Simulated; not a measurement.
## Al2O3 (Corundum): the PBE gap against the k mesh of the density

Aim: see how gap, energy and time of Al2O3 (Corundum) follow the k mesh of the density.

Calculated with an electronic-structure code; DFT, PBE, plane waves, PAW.

## 1. Set-up

The structure is trigonal, space group R-3c (No. 167). The conventional cell has a = 4.760 Å, b = 4.760 Å, c = 12.996 Å, α = 90.00°, β = 90.00°, γ = 120.00°. Nearest to Al lie 6 O at 1.85 to 1.97 Å. Nearest to O lie 4 Al at 1.85 to 1.97 Å. Farther neighbours and most contacts between anions are not listed.

The cell and positions come from the Crystallography Open Database and are kept as given unless a step says otherwise. The default PAW set here is soft_2. Its files were made with PBE.

## 2. k mesh of the density: 2×2×2

File input.yaml:

```yaml
crystal:
  lattice:
    - [2.38025, 1.3742379782, 4.3318666667]
    - [-2.38025, 1.3742379782, 4.3318666667]
    - [0.0, -2.7484759565, 4.3318666667]
  atoms:
    - { symbol: Al, position: [0.35216, 0.35216, 0.35216] }
    - { symbol: Al, position: [0.14784, 0.14784, 0.14784] }
    - { symbol: Al, position: [0.64784, 0.64784, 0.64784] }
    - { symbol: Al, position: [0.85216, 0.85216, 0.85216] }
    - { symbol: O, position: [0.55668, 0.94332, 0.25] }
    - { symbol: O, position: [0.25, 0.55668, 0.94332] }
    - { symbol: O, position: [0.94332, 0.25, 0.55668] }
    - { symbol: O, position: [0.44332, 0.05668, 0.75] }
    - { symbol: O, position: [0.75, 0.44332, 0.05668] }
    - { symbol: O, position: [0.05668, 0.75, 0.44332] }
kpoints:
  mp_grid: { grid: [2, 2, 2] }
  band_path:
    path:
      - [0.0, 0.0, 0.0]
      - [0.5, 0.5, 0.5]
      - [0.76623952, 0.23376048, 0.5]
      - [0.5, -0.23376048, 0.23376048]
      - [0.5, 0.0, 0.0]
      - [0.36688024, -0.36688024, 0.0]
      - [0.63311976, 0.0, 0.36688024]
      - [0.5, 0.0, 0.5]
    npoints: 1
hamiltonian:
  xc: pbe
scf:
  occupations: { method: fixed }
  n_extra_bands: 7
output:
  eigenvalues: true
  forces: true
  stress: true
  write_density: true
  write_potential: true
  elf: true
  volumetric_format: npy
```

Started as:

```console
dft run input.yaml --threads 3 --pin off --max-ram 92160MiB --backend cuda --events-out ev --progress --plain --runs-dir out --devices 1 --max-vram 13GiB
```

Numbers of over 12 decimals in the logs are rounded to 6 here.

The log of the run:

```text
scf.n_extra_bands = 7 over 24 filled bands (N_el = 48.0): the run solves 31 bands
GPUs: using 1 of 1 available (devices: 1).
Engine: dft, x86_64-unknown-linux-gnu
Pseudopotentials: kind: paw
Pseudopotential: Al, paw, valence charge 3, recommended cutoff 420 eV (normal), Al.paw
Pseudopotential: O, paw, valence charge 6, recommended cutoff 420 eV (normal), O.paw
Functional definition: PBE
  parameter kappa = 0.804
  parameter beta = 0.066725
  exchange = pbe_x(kappa = kappa, mu = beta*pi^2/3)
  correlation = pbe_c(beta = beta)
concurrent solve slots: 2 of 3 are kept, ahead of what memory takes: no pass of the eigensolver takes more rounds on 2
device memory: the entry about to start is reckoned to put 1.6 GiB on a device that reports 52.1 GiB free (of which the cap on the GPU budget leaves the run 13.0 GiB)
GPU FFT provider: cuFFT
GPU libraries: cuBLAS 13.8.2, cuFFT 12.4.0, cuSOLVER 12.3.4
Crystal: 10 atoms, lattice volume = 85.018 Å³
Basis set: ecut = 420 eV, 1653 PW (Γ), exchange–correlation on 72×72×72 points (8 copies of the dense FFT grid, shifted against one another)
Bands: 31, of which v1, the nominal top of the filled ones, is band 24 counted from 1 (23 counted from 0)
Symmetry: 12 space group operations
Space group: R-3c (ITA 167), of the structure as read, at distance tolerance 4.4e-5 Å
k-points: 4 of 8
Non-local potential: Al, projectors of the file, l = 0: 2, l = 1: 2, l = 2: 1
Non-local potential: O, projectors of the file, l = 0: 2, l = 1: 2, l = 2: 1
PAW form: soft (Blöchl's): semilocal exchange-correlation on the pseudo side does not see the compensation charge
PAW one-centre angular grid: Al, 110 points (default); XC on 64 Gauss nodes
PAW one-centre angular grid: O, 110 points (default); XC on 64 Gauss nodes
Initial density: superposition of atomic densities (neutral atoms: chi_scale 0, normalization atom), corrected by the library's trained network
Initial wavefunctions: pseudopotential atomic-orbital guess
GPU buffer pool allocated for 46656 grid points (all kernels)
GPU transforms: local potential and band sums: pruned to the plane-wave sphere, on 36×36×36
Functional: x = pbe(κ = 0.804, μ = 0.219515), c = pbe(β = 0.066725)
SCF iter   1: F=—  HF=-5569.492736 eV  |F-HF|=—  |Δ(HF+E_count)|=         —  Δρ=1.62e-3  dr2=9.02e-4  ethr=1.77e-3  ⟨swp⟩=5.5  Hψ=503  notcnv=0  defer=19
preconditioner: auto → Resta (q_TF=auto, 2.480 Å⁻¹)  ε∞=3.7  [insulator: Δε(μ)=6.209 eV  Ē_g=16.955 eV  n_scr=20 (ndim 8)  ℏωp=27.9 eV  f_vac=0.000  ε∞_Penn≈3.7]
SCF iter   2: F=—  HF=-5569.494839 eV  |F-HF|=—  |Δ(HF+E_count)|=   2.10e-3  Δρ=9.04e-4  dr2=2.58e-4  ethr=1.88e-6  ⟨swp⟩=2.5  Hψ=262  notcnv=0  defer=20
SCF iter   3: F=—  HF=-5569.495498 eV  |F-HF|=—  |Δ(HF+E_count)|=   6.59e-4  Δρ=1.13e-4  dr2=5.94e-6  ethr=5.37e-7  ⟨swp⟩=2.0  Hψ=211  notcnv=0  defer=20
SCF iter   4: F=—  HF=-5569.495671 eV  |F-HF|=—  |Δ(HF+E_count)|=   1.73e-4  Δρ=4.13e-5  dr2=6.81e-7  ethr=1.24e-8  ⟨swp⟩=2.5  Hψ=213  notcnv=0  defer=19
SCF iter   5: F=—  HF=-5569.495672 eV  |F-HF|=—  |Δ(HF+E_count)|=   6.46e-7  Δρ=1.60e-5  dr2=1.34e-7  ethr=1.42e-9  ⟨swp⟩=2.0  Hψ=210  notcnv=0  defer=19
SCF iter   6: F=-5569.495672 eV  HF=-5569.495672 eV  |F-HF|=2.16e-9  |Δ(HF+E_count)|=   3.92e-8  Δρ=2.78e-6  dr2=2.71e-9  ethr=2.08e-10  ⟨swp⟩=17.2  Hψ=1037  notcnv=0
SCF 1 converged in 6 iterations: F = -5569.495672 eV  dr2 = 2.71e-9
[...]
device memory: the entry about to start is reckoned to put 1.5 GiB on a device that reports 53.7 GiB free (of which the cap on the GPU budget leaves the run 13.0 GiB)
NSCF: frozen V_eff on 8 k-points
SCF converged after 6 iterations
Free energy (F): -5569.495672 eV
Harris-Foulkes:  -5569.495672 eV  (|F-HF|=2.16e-9)
Internal energy: -5569.495672 eV  (E = F + TS)
E sigma→0 (E₀):  -5569.495672 eV
Fermi energy:    7.758444 eV
--- Per-component energies (eV) ---
  E_band       = 67.330258
  E_kinetic    = 1184.912329
  E_local      = -1979.484676  (includes V_loc(G=0)·N_el)
  E_nonlocal   = 324.573201
  E_hartree    = 734.368889
  E_xc         = -613.903424
  E_vxc        = -697.501699  (∫ρ·V_xc dr)
  E_paw        = -2822.246611  (= ΣΔE_a)
  E_vpaw       = -233.920768  (= ΣTr[D̂ρ^β])
  E_aug_tail   = 0.015188  (compensation charges beyond the density's cutoff)
  E_ewald      = -2397.730569
  E_smearing   = -0.000000  (= −TS)
  E_closure    = 0.000000  (closes the sum)
  Σ components = -5569.495672   (vs F -5569.495672, Δ=0.00e0)
--- Forces (eV/Å), atoms counted from 1 ---
  atom   1  Al    -0.00000000     0.00000000    -0.01733412
  atom   2  Al    -0.00000000    -0.00000000     0.01733412
  atom   3  Al     0.00000000    -0.00000000     0.01733412
  atom   4  Al     0.00000000     0.00000000    -0.01733412
  atom   5  O      0.00677144    -0.00000000     0.00000000
  atom   6  O     -0.00338572     0.00586424     0.00000000
  atom   7  O     -0.00338572    -0.00586424    -0.00000000
  atom   8  O     -0.00677144    -0.00000000     0.00000000
  atom   9  O      0.00338572    -0.00586424    -0.00000000
  atom  10  O      0.00338572     0.00586424     0.00000000
  max |Σ_I F_I| component: 9.11e-18 eV/Å
--- Stress (GPa, compression-positive) ---
        7.550457       0.000000       0.000000
        0.000000       7.550457       0.000000
       -0.000000       0.000000       6.600253
  P = ⅓ Tr σ = 7.2337 GPa (72.337 kbar)
--- Band table (eV) ---
  k-point 0: bands = [... 20 lower, 7.2605, 7.7141, 7.7141, 7.7584, 13.9724, 16.9138, 18.5146, 19.2928, ... 3 higher]
  k-point 1: bands = [... 20 lower, 6.8485, 6.8485, 7.4843, 7.4843, 17.2268, 17.2268, 17.4080, 17.4080, ... 3 higher]
  k-point 2: bands = [... 20 lower, 6.7321, 6.8417, 7.0164, 7.4993, 17.3983, 17.4874, 17.6923, 18.1668, ... 3 higher]
  k-point 3: bands = [... 20 lower, 7.3757, 7.3757, 7.3757, 7.3757, 16.4341, 16.4341, 18.8607, 18.8607, ... 3 higher]
```

Wall time 8.2 s (1 × NVIDIA H100 80GB HBM3 (shared by 6 runs) with 3 threads of AMD EPYC 7R13 (Zen 3), shared host); peak memory 0.92 GiB; 3.5 s of CPU time.

In the SCF lines HF is the Harris–Foulkes energy and dr2 the Hartree energy of the density residual, in eV; the loop may stop once dr2 is under the threshold and the program's other checks hold. Hψ counts applications of the Hamiltonian.

This step gave:

- pressure: 7.234 GPa
- gap: 6.214 eV
- valence top at: Γ
- conduction bottom at: Γ
- least direct gap: 6.214 eV

The gap is direct, at Γ.

## 3. k mesh of the density: 4×4×4

input.yaml: that of step 2 with these lines changed.

```diff
@@ -17,3 +17,3 @@
 kpoints:
-  mp_grid: { grid: [2, 2, 2] }
+  mp_grid: { grid: [4, 4, 4] }
   band_path:
```

The log of the run:

```text
[...]
GPUs: using 1 of 1 available (devices: 1).
[...]
GPU FFT provider: cuFFT
GPU libraries: cuBLAS 13.8.2, cuFFT 12.4.0, cuSOLVER 12.3.4
Crystal: 10 atoms, lattice volume = 85.018 Å³
Basis set: ecut = 420 eV, 1653 PW (Γ), exchange–correlation on 72×72×72 points (8 copies of the dense FFT grid, shifted against one another)
[...]
k-point 0: bands = [... 20 lower, 7.2534, 7.7066, 7.7066, 7.7510, 13.9678, 16.9106, 18.5127, 19.2898, ... 3 higher]
  k-point 1: bands = [... 20 lower, 6.9864, 7.3014, 7.5967, 7.6382, 15.2220, 17.8162, 17.9061, 18.5497, ... 3 higher]
  k-point 2: bands = [... 20 lower, 6.8416, 6.8416, 7.4771, 7.4771, 17.2217, 17.2217, 17.4052, 17.4052, ... 3 higher]
  k-point 12: bands = [... 20 lower, 7.3684, 7.3684, 7.3684, 7.3684, 16.4293, 16.4293, 18.8590, 18.8590, ... 3 higher]
[key lines of the parts left out:]
SCF converged after 6 iterations
Free energy (F): -5569.550800 eV
Fermi energy:    7.750956 eV
P = ⅓ Tr σ = 7.3445 GPa (73.445 kbar)
```

Wall time 5.6 s (1 × NVIDIA H100 80GB HBM3 (shared by 6 runs) with 3 threads); peak memory 0.91 GiB; 3.5 s of CPU time.

Numbers from this step:

* pressure: 7.344 GPa
* gap: 6.217 eV
* valence top at: Γ
* conduction bottom at: Γ
* least direct gap: 6.217 eV

The gap is 6.217 eV, +0.003 eV from the run before at this level.

## 4. k mesh of the density: 6×6×6 (the default)

input.yaml, the sections that differ from step 3:

```yaml
kpoints:
  mp_grid: { grid: [6, 6, 6] }
  band_path:
    path:
      - [[0.0, 0.0, 0.0], [0.5, 0.5, 0.5], [0.76623952, 0.23376048, 0.5]]
      - [[0.5, -0.23376048, 0.23376048], [0.5, 0.0, 0.0], [0.0, 0.0, 0.0], [0.36688024, -0.36688024, 0.0]]
      - [[0.63311976, 0.0, 0.36688024], [0.5, 0.0, 0.5], [0.0, 0.0, 0.0]]
    npoints: 10
scf:
  occupations: { method: fermi_dirac, width: 0.02 }
  n_extra_bands: 7
# crystal, hamiltonian, output: as in step 3
```

The log of the run:

```text
[...]
GPUs: using 1 of 1 available (devices: 1).
[...]
GPU FFT provider: cuFFT
GPU libraries: cuBLAS 13.8.2, cuFFT 12.4.0, cuSOLVER 12.3.4
Crystal: 10 atoms, lattice volume = 85.018 Å³
Basis set: ecut = 420 eV, 1653 PW (Γ), exchange–correlation on 72×72×72 points (8 copies of the dense FFT grid, shifted against one another)
[...]
k-point 0: bands = [... 20 lower, 7.2533, 7.7066, 7.7066, 7.7509, 13.9678, 16.9105, 18.5126, 19.2898, ... 3 higher]
  k-point 1: bands = [... 20 lower, 7.0658, 7.4032, 7.6666, 7.7001, 14.5977, 17.4177, 18.0775, 18.9780, ... 3 higher]
  k-point 2: bands = [... 20 lower, 6.9074, 7.1998, 7.5192, 7.5646, 15.9118, 17.5684, 17.9221, 18.2813, ... 3 higher]
  k-point 31: bands = [... 20 lower, 7.3683, 7.3683, 7.3683, 7.3683, 16.4293, 16.4293, 18.8590, 18.8590, ... 3 higher]
[key lines of the parts left out:]
SCF converged after 6 iterations
Free energy (F): -5569.550868 eV
Fermi energy:    10.868631 eV
P = ⅓ Tr σ = 7.3425 GPa (73.425 kbar)
```

Elapsed: 7.2 s, on 1 × NVIDIA H100 80GB HBM3 (shared by 6 runs) with 3 threads; peak memory 0.94 GiB.

Numbers from this step:

```
pressure             : 7.343 GPa
gap                  : 6.217 eV
valence top at       : Γ
conduction bottom at : Γ
least direct gap     : 6.217 eV
```

The gap is 6.217 eV, as in the run before at this level.

## 5. k mesh of the density: 8×8×8

input.yaml, the sections that differ from step 4:

```yaml
kpoints:
  mp_grid: { grid: [8, 8, 8] }
  band_path:
    path:
      - [0.0, 0.0, 0.0]
      - [0.5, 0.5, 0.5]
      - [0.76623952, 0.23376048, 0.5]
      - [0.5, -0.23376048, 0.23376048]
      - [0.5, 0.0, 0.0]
      - [0.36688024, -0.36688024, 0.0]
      - [0.63311976, 0.0, 0.36688024]
      - [0.5, 0.0, 0.5]
    npoints: 1
scf:
  occupations: { method: fixed }
  n_extra_bands: 7
output:
  eigenvalues: true
  forces: true
  stress: true
# crystal, hamiltonian: as in step 4
```

The log of the run:

```text
[...]
GPUs: using 1 of 1 available (devices: 1).
[...]
GPU FFT provider: cuFFT
GPU libraries: cuBLAS 13.8.2, cuFFT 12.4.0, cuSOLVER 12.3.4
Crystal: 10 atoms, lattice volume = 85.018 Å³
Basis set: ecut = 420 eV, 1653 PW (Γ), exchange–correlation on 72×72×72 points (8 copies of the dense FFT grid, shifted against one another)
[...]
k-point 0: bands = [... 20 lower, 7.2533, 7.7066, 7.7066, 7.7509, 13.9678, 16.9105, 18.5126, 19.2898, ... 3 higher]
  k-point 1: bands = [... 20 lower, 7.1235, 7.4830, 7.6888, 7.7217, 14.3405, 17.2080, 18.2102, 19.1224, ... 3 higher]
  k-point 2: bands = [... 20 lower, 6.9864, 7.3013, 7.5966, 7.6382, 15.2220, 17.8162, 17.9061, 18.5497, ... 3 higher]
  k-point 64: bands = [... 20 lower, 7.3683, 7.3683, 7.3683, 7.3683, 16.4293, 16.4293, 18.8590, 18.8590, ... 3 higher]
[key lines of the parts left out:]
SCF converged after 6 iterations
Free energy (F): -5569.550924 eV
Fermi energy:    7.750930 eV
P = ⅓ Tr σ = 7.3424 GPa (73.424 kbar)
```

The job ended after 9 s (1 × NVIDIA H100 80GB HBM3 (shared by 6 runs) with 3 threads; peak memory 0.91 GiB; 4.6 s of CPU time).

This step gave:

* pressure: 7.342 GPa
* gap: 6.217 eV
* valence top at: Γ
* conduction bottom at: Γ
* least direct gap: 6.217 eV

The gap is 6.217 eV, as in the run before at this level.

## 6. The series

Differences are against the last row; a negative gap means that bands overlap, and a run with a band path holds that path's time. Times are wall times on 1 × NVIDIA H100 80GB HBM3 (shared by 6 runs) with 3 threads of AMD EPYC 7R13 (Zen 3), shared host, good to a factor of about two.

```
k mesh of the density  gap (eV)  direct gap (eV)  gap error (eV)  energy error (meV/atom)  irreducible k   time
                2×2×2     6.214            6.214          −0.003                     +5.5              4  8.2 s
                4×4×4     6.217            6.217          +0.000                     +0.0             13  5.6 s
                6×6×6     6.217            6.217          +0.000                     +0.0             32  7.2 s
                8×8×8     6.217            6.217          +0.000                     +0.0             65    9 s
```

## 7. Outcome

```json
{
 "2×2×2": "6.214 eV",
 "4×4×4": "6.217 eV",
 "6×6×6": "6.217 eV",
 "8×8×8": "6.217 eV"
}
```

**Reading.** The gap holds to 0.02 eV from 2×2×2 on, the cheapest setting tried. At 2×2×2 the gap is off by −0.003 eV and the energy by +6 meV/atom. The gap is read over the mesh and added points near the edges, so meshes differ mainly through the density and, for a hybrid, the exchange operator.

[Paths, hosts, dates, memory and timing lines, banners, echoed tables and standing remarks are left out of the program output.]

[Logs are printed without paths, hosts, clocks, repeated set-up lines and the standing remarks that a program may print on its own settings, such as how far it seeks lower states.]

[Runs of the session that timed out or met a known fault of the program may be left out.]

[Cells called generated may have been cut or substituted from an entry of the Crystallography Open Database or the Materials Project.]

[Hosts, paths, dates, database ids (printed as entryN), source tags and the programs' standing remarks are cut or masked in the printed files.]
